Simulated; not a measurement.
# The self-interstitial F_i (4-fold void) in YF3 (Pnma) at charge +1, part 2 of 2

How does the lattice of YF3 (Pnma) respond to F_i (4-fold void) at charge +1, and which states lie at the filling edge? The model is a cell of 64 host atoms with 1 F put in.

Plane-wave PAW DFT, PBEsol; relaxation and single points of a defect supercell at fixed charge in a uniform background.

So far: The starting structure; Geometry, PBEsol.

## 2. Geometry, PBEsol (continued)

Level of this step: plane-wave PAW DFT, PBEsol; relaxation of all atoms of a defect supercell at fixed charge in a uniform background.

Step by step:

```
step  energy less that of the first step (eV)  largest force component (eV/Å)
   1                                   0.0000                          5.8194
   2                                  -2.5939                          1.6771
   3                                  -3.3150                          0.7073
   4                                  -3.4045                          0.6283
   5                                  -3.5073                          0.1990
   6                                  -3.5246                          0.0492
   7                                  -3.5264                          0.0187
```

The atoms that moved most (Å, from the sites as typed, ahead of the random displacement, the mean shift of all atoms taken out):

```
atom      dx      dy      dz  length
 F65  -0.435  -0.043  -0.017   0.437
  F9   0.154  -0.068   0.230   0.285
 F63  -0.138   0.072  -0.229   0.277
  Y7   0.130   0.008   0.118   0.176
  Y5   0.065  -0.030   0.150   0.166
 Y33  -0.117  -0.006  -0.118   0.166
 Y35  -0.051   0.031  -0.150   0.162
 F11   0.037   0.007   0.142   0.147
```

The largest force component ends at 0.0187 eV/Å, within the tolerance of 0.02 eV/Å. The energy fell by 3.53 eV, counted from the randomly displaced start.

Neighbours of F65 at the end:

| atom | distance (Å) |
| --- | --- |
| F53 | 1.697 |
| F19 | 1.701 |
| F9 | 2.282 |
| F63 | 2.283 |
| F29 | 2.352 |
| F43 | 2.353 |
| Y3 | 2.795 |
| Y37 | 2.804 |

## 3. Single point on the relaxed structure

Defect states can disperse in a cell of this size, so the energy is taken again at a 2×2×2 shifted mesh, on the relaxed structure. This run also reports how far each state near the gap is spread.

The sampling is now a 2×2×2 shifted mesh.

Input file qp1.point/input.yaml:

```yaml
crystal:
  checkpoint: "../qp1.relax.run"
  host: checkpoint
total_charge: 1
basis:
  ecutwfc: 420
  xc_grid: 2
hamiltonian:
  xc: pbesol
kpoints:
  mp_grid: { grid: [2, 2, 2], shift: [0.5, 0.5, 0.5] }
scf:
  occupations: { method: fermi_dirac, width: 0.01 }
  max_iter: 60
output:
  forces: true
  eigenvalues: true
  charged_corrections:
    epsilon: [2.82, 2.74, 2.68]
    static_epsilon: [10.04, 9.91, 15.72]
    defect_position: [0.287349, 0.217469, 0.00173]
  eigenstates: { localisation: true }
  populations: true
  band_densities: [{ bands: [v1, v1] }, { bands: [c1, c1] }]
  write_density: true
  write_potential: true
  volumetric_format: npy
  elf: true
checkpoint:
  read: "../qp1.relax.run"
  write: "../qp1.point.run"
  compress: false
  write_wavefunctions: false
  write_every: 100000
```

Started as:

```sh
dft run input.yaml --threads 4 --pin off --max-ram 7536MiB --backend cpu --events-out ev --progress --plain --runs-dir out
```

Numbers of over 12 decimals in the logs are rounded to 6 here.

What it wrote:

```text
[...]
crystal.checkpoint: the structure is that of <dir>, a `relax` run, at its step 7: its result, under pbesol at a charge of 1 e; 65 atoms read, 0 with a starting moment; crystal.structure_sha256 for this input is
[...]
Crystal: 65 atoms, lattice volume = 756.720 Å³
Basis set: ecut = 420 eV, 14795 PW (Γ), exchange–correlation on 128×128×120 points (8 copies of the dense FFT grid, shifted against one another)
Bands: 324, of which v1, the nominal top of the filled ones, is band 259 counted from 1 (258 counted from 0)
Symmetry: 1 space group operations
[...]
k-points: 4 of 8 (time reversal used)
[...]
Stability of the state it starts from, as read at its close in the unpolarized treatment: not read negative (Ritz values of 1 − χ₀K, real part plus size of imaginary part, from 1.1 to 1.2, by its mixing steps under no symmetry)
[...]
iter 1 solved again at ethr=4.43e-8 eV; its pass at ethr=3.10e-3 eV (dr2=2.29e-4 eV) is discarded
[...]
SCF iter   5: F=-100076.073450 eV  HF=-100076.073450 eV  |F-HF|=3.55e-8  |Δ(HF+E_count)|=   1.82e-8  Δρ=2.71e-6  dr2=4.83e-8  ethr=1.93e-11  ⟨swp⟩=7.0  Hψ=7012  notcnv=0
SCF 1 converged in 5 iterations: F = -100076.073450 eV  dr2 = 4.83e-8
[...]
SCF converged after 5 iterations
Free energy (F): -100076.073450 eV
[...]
Internal energy: -100076.073450 eV  (E = F + TS)
E sigma→0 (E₀):  -100076.073450 eV
Fermi energy:    6.204322 eV
[...]
--- Forces (eV/Å), atoms counted from 1 ---
  atom   1  Y     -0.00194282     0.00489328     0.00010717
  atom   2  Y     -0.00217559    -0.00221583    -0.00145724
  [... 4 atoms left out ...]
  atom   7  Y     -0.01240765     0.00643609     0.01343622
  [... 1 atom left out ...]
  atom   9  F     -0.00645216    -0.00532208     0.00085486
  [... 9 atoms left out ...]
  atom  19  F     -0.00364604    -0.02150565     0.00066918
  [... 9 atoms left out ...]
  atom  29  F      0.00175563    -0.00326104     0.00264815
  [... 7 atoms left out ...]
  atom  37  Y      0.00092975    -0.00617979     0.00771573
  [... 3 atoms left out ...]
  atom  41  F     -0.00116549     0.00277005    -0.00439641
  [... 1 atom left out ...]
  atom  43  F      0.00003488     0.00286428    -0.00367383
  [... 9 atoms left out ...]
  atom  53  F     -0.00168190     0.02226534     0.00153929
  [... 9 atoms left out ...]
  atom  63  F     -0.00080396    -0.00152475    -0.00324058
  [... 1 atom left out ...]
  atom  65  F     -0.00206934     0.00713944    -0.00288807
  max |Σ_I F_I| component: 1.35e-4 eV/Å
[...]
F Makov-Payne    = n/a  (the rows are of the electrons' constant alone; dft place-levels tells what screens the charge)
[...]
--- Band table (eV) ---
[...]
[... further k-points left out ...]
--- Löwdin populations: 65 sites ---
  site symbol       q [e]
     0      Y      9.6016
     1      Y      9.6240
  [... 4 atoms left out ...]
     6      Y      9.6130
  [... 1 atom left out ...]
     8      F      7.4452
  [... 9 atoms left out ...]
    18      F      7.1838
  [... 9 atoms left out ...]
    28      F      7.4310
  [... 7 atoms left out ...]
    36      Y      9.6119
  [... 3 atoms left out ...]
    40      F      7.4168
  [... 1 atom left out ...]
    42      F      7.4310
  [... 9 atoms left out ...]
    52      F      7.1812
  [... 9 atoms left out ...]
    62      F      7.4451
  [... 1 atom left out ...]
    64      F      6.9942
  spilling = 0.002621 (of n_electrons = 518.000000)
--- Band densities, each state counted as filled ---
  window                                       electrons  max residual (eV)  cut levels
  bands: [v1, v1]                               2.000000             1.6e-9           0
  bands: [c1, c1]                               2.000000             2.7e-4           0
```

Run time: 45 s. Hardware: 4 threads of AMD EPYC 7R13 (Zen 3), shared host; peak memory 4.4 GiB; 2.9 min of CPU time.

In the SCF lines HF is the Harris–Foulkes energy and dr2 the Hartree energy of the density residual, in eV; the loop may stop once dr2 is under the threshold and the program's other checks hold. Hψ counts applications of the Hamiltonian.

Under PBEsol at a 2×2×2 shifted mesh the largest force component on this structure is 0.02 eV/Å.

From eigenstates.tsv, first k-point; energies on the run's zero. The participation number counts the atoms that a state is spread over, of 65; bands count from 0.

| spin | band | energy (eV) | occupation | participation | largest share on | share |
| --- | --- | --- | --- | --- | --- | --- |
| both | 253 | 5.603 | 2.00 | 29.4 | F10 | 0.07 |
| both | 254 | 5.625 | 2.00 | 28.3 | F64 | 0.09 |
| both | 255 | 5.646 | 2.00 | 16.6 | F22 | 0.12 |
| both | 256 | 5.658 | 2.00 | 23.0 | F23 | 0.08 |
| both | 257 | 5.691 | 2.00 | 18.7 | F23 | 0.13 |
| both | 258 | 5.763 | 2.00 | 6.8 | F9 | 0.26 |
| both | 259 | 6.648 | 0.00 | 3.1 | F65 | 0.43 |
| both | 260 | 13.479 | 0.00 | 7.9 | Y3 | 0.26 |
| both | 261 | 13.607 | 0.00 | 9.8 | Y37 | 0.23 |
| both | 262 | 13.787 | 0.00 | 30.8 | Y36 | 0.07 |
| both | 263 | 13.795 | 0.00 | 23.7 | Y39 | 0.11 |

Under PBEsol at the first k-point of a 2×2×2 shifted mesh, the highest filled state is spread over 7 of 65 atoms, and the lowest empty one, 0.89 eV above it, is spread over 3 of 65 atoms.

Valence electrons by atom (Löwdin), nearest atoms first, with the excess over far atoms of the same element, which can also hold differences between inequivalent host sites (the log counts sites from 0):

| atom | distance from the centre (Å) | electrons | excess |
| --- | --- | --- | --- |
| F65 | 0.43 | 6.994 | -0.424 |
| F19 | 1.74 | 7.184 | -0.235 |
| F53 | 1.77 | 7.181 | -0.237 |
| F43 | 1.94 | 7.431 | 0.012 |
| F9 | 2.09 | 7.445 | 0.027 |
| F63 | 2.54 | 7.445 | 0.027 |
| Y37 | 2.68 | 9.612 | -0.005 |
| Y7 | 2.69 | 9.613 | -0.004 |

Smooth density of the highest filled band in the ab plane at fractional z = 0.002, through the centre, with atoms of Y and F within 0.45 Å of it.

Ten steps, logarithmic in the rise over the least value, from '0' (0.00 Å⁻³) to '9' (0.31 Å⁻³), each cell a mean:
```
00000000000000000000000000
00000000000000000000000000
00000000000000110000011000
00121000000000110000011000
00232000000000000000000000
00111000000000000000000000
00000000022100000000000000
00000000022100000000000000
00000000001000001100000011
00000000000000000000000010
00000000000000000000000000
00000000000000000000000000
00000000000000000000000000
11000000000000000000000000
12100100010000000000000000
11101232000000001000000000
00002575100000012100000000
00001697200000000000000000
00000289510000000000001100
00000255310000000000001100
00010012100221000000000000
00011000000221000000000000
00000000000000000000000000
00000000000000000000000000
```
Columns run along a (9.3 Å), rows up along b (9.3 Å). Atoms in or near the plane, at fractional coordinates: Y at (0.32, 0.93), Y at (0.81, 0.44), F at (0.36, 0.38), F at (0.87, 0.89), Y at (0.18, 0.57), Y at (0.69, 0.06), F at (0.14, 0.12), F at (0.64, 0.61), F at (0.25, 0.25).

Smooth density of the lowest empty band in the ab plane at fractional z = 0.002, through the centre, with atoms of Y and F within 0.45 Å of it.

Ten steps, logarithmic in the rise over the least value, from '0' (0.0 Å⁻³) to '9' (2.3 Å⁻³), each cell a mean:
```
00000000000000000000000000
00000000000000000000000000
00000000000000000000000000
00000000000000000000000000
00000000000000000000000000
00000000000000000000000000
00000000000000000000000000
00000000000000000000000000
00000000000000000000000000
00000000000000000000000000
00000000000000000000000000
00000000000000000000000000
00000000011100000000000000
00000000123210000000000000
00000001453200000000000000
00000022463000000000000000
00000177421000000000000000
00002699610000000000000000
00002896310000000000000000
00133353000000000000000000
00146300000000000000000000
01322200000000000000000000
01220000000000000000000000
00010000000000000000000000
```
Columns run along a (9.3 Å), rows up along b (9.3 Å). Atoms in or near the plane, at fractional coordinates: Y at (0.32, 0.93), Y at (0.81, 0.44), F at (0.36, 0.38), F at (0.87, 0.89), Y at (0.18, 0.57), Y at (0.69, 0.06), F at (0.14, 0.12), F at (0.64, 0.61), F at (0.25, 0.25).

Valence density in the ab plane at fractional z = 0.002, through the centre, with atoms of Y and F within 0.45 Å of it. It is the smooth field of the valence electrons, not physical close to the nuclei.

Ten steps, logarithmic in the rise over the least value, from '_' (0 e/Å³) to '@' (11 e/Å³), each cell a mean:
```
__________::==**##**++::..::::::--======----==--..__
______....::++######++--::==++==--::..::--++##**==..
__..::----::==**##**++::--++****--..__..--**%%%%++::
..::==++++--::--====--..::==++++--..____::++****==..
__::++****==::..::::::....::----..______..::----::..
__..--++++--::::--==--::..__....____________......__
....::::--::..::++****--..__....::..__________......
::....::----::--++****==....::==++==::..____..--====
--::::==++++==----====::....--**####==::____::==**++
--::==**####**--::::::..__..::++%%##++::....::==++++
::::--**####**==..__________..--++++==------::------
::::--==****++--....__________..::::--==****++--::..
--==----------::::--::..__________..--**####**==::::
++**++--......--++**++--..______....--**######++----
****++--......--**%%##==..__..::::::--++**##**==::--
==++==::..::--==++####==....::==++==----======::..::
..::::..--**##**======::....::==****==::..::::::....
______..--%%@@@@**::....____..==++++--..::--====::..
__..::::--**@@@@**::......__..::----::..::++****==..
__::==++++==++++--..::----::....::--::::::==****==..
..--**%%##==::::....--++++==::::==++++==----==--::..
__::++####==::......==****++----**####**==::......__
__..--====--::::::::--==++==::--**######++::..______
______....::--==++==--::::::..::++**##**==::....____
```
Columns run along a (9.3 Å), rows up along b (9.3 Å). Atoms in or near the plane, at fractional coordinates: Y at (0.32, 0.93), Y at (0.81, 0.44), F at (0.36, 0.38), F at (0.87, 0.89), Y at (0.18, 0.57), Y at (0.69, 0.06), F at (0.14, 0.12), F at (0.64, 0.61), F at (0.25, 0.25).

From the caveats of place-levels on the PBEsol run of this state at a 2×2×2 shifted mesh, each cut to its opening words:

- charge +1: its alignment with the host at atomic sites is doubtful: the mean over the far sites moves by -0.0509 eV from their farther parts to their nearer, more than [...]
- charge +1: its displacements don't fall off away from the defect: farther atoms stand 0.05 Å off the host's places

## 4. What came out

* charge: +1
* total moment: none, the run has no spin polarisation
* energy over the lowest state of this charge, uncorrected: 0.02 eV
* energy gained in the first finished relaxation of this state as set up: 3.53 eV, from the start as set up
* largest displacement from the places given at the start: 0.44 Å
* neighbours of F65: F 1.70, F 1.70, F 2.28, F 2.28, F 2.35, F 2.35 Å
* highest filled state at the first k-point: spread over 7 of 65 atoms
* lowest empty state at the first k-point: 0.89 eV above it, spread over 3 of 65 atoms

In words: At charge +1 the cell relaxes by 3.53 eV from its start (a figure that depends in part on that start) in its first finished relaxation; after the last one (PBEsol) atoms stand up to 0.44 Å from the places given at the start; at the first k-point the highest filled state is spread over 7 of 65 atoms and the lowest empty one lies 0.89 eV above it. place-levels (PBEsol) holds charge +1 at 2 μB (lowest) and 0 μB (0.04 eV over the lowest), and puts (+1/0) at -0.02 eV above the valence top, with a gap of 7.89 eV. Another run of this charge, with another spin or start, lies 0.02 eV lower under PBEsol at a 2×2×2 shifted mesh, a margin that sampling or further relaxation can turn. The energy fell by 3.526 eV from the randomly displaced start; against the sites as typed, F65 ends farthest off, by 0.44 Å, once the mean shift is taken out. Limits: the images are only 8.7 Å apart; PBEsol makes the gap too small and tends to spread out bound carriers.

[Logs are printed without paths, hosts, clocks, repeated set-up lines and the standing remarks that a program may print on its own settings, such as how far it seeks lower states.]

[Hosts, paths, dates, database ids (printed as entryN), source tags and the programs' standing remarks are cut or masked in the printed files.]

[A defect's name tells the site on which it was built; relaxed atoms can leave that site.]

[For some hosts the program warned that the k-mesh of the response run may be too coarse for force constants and the static dielectric constant; such warnings are not shown here.]
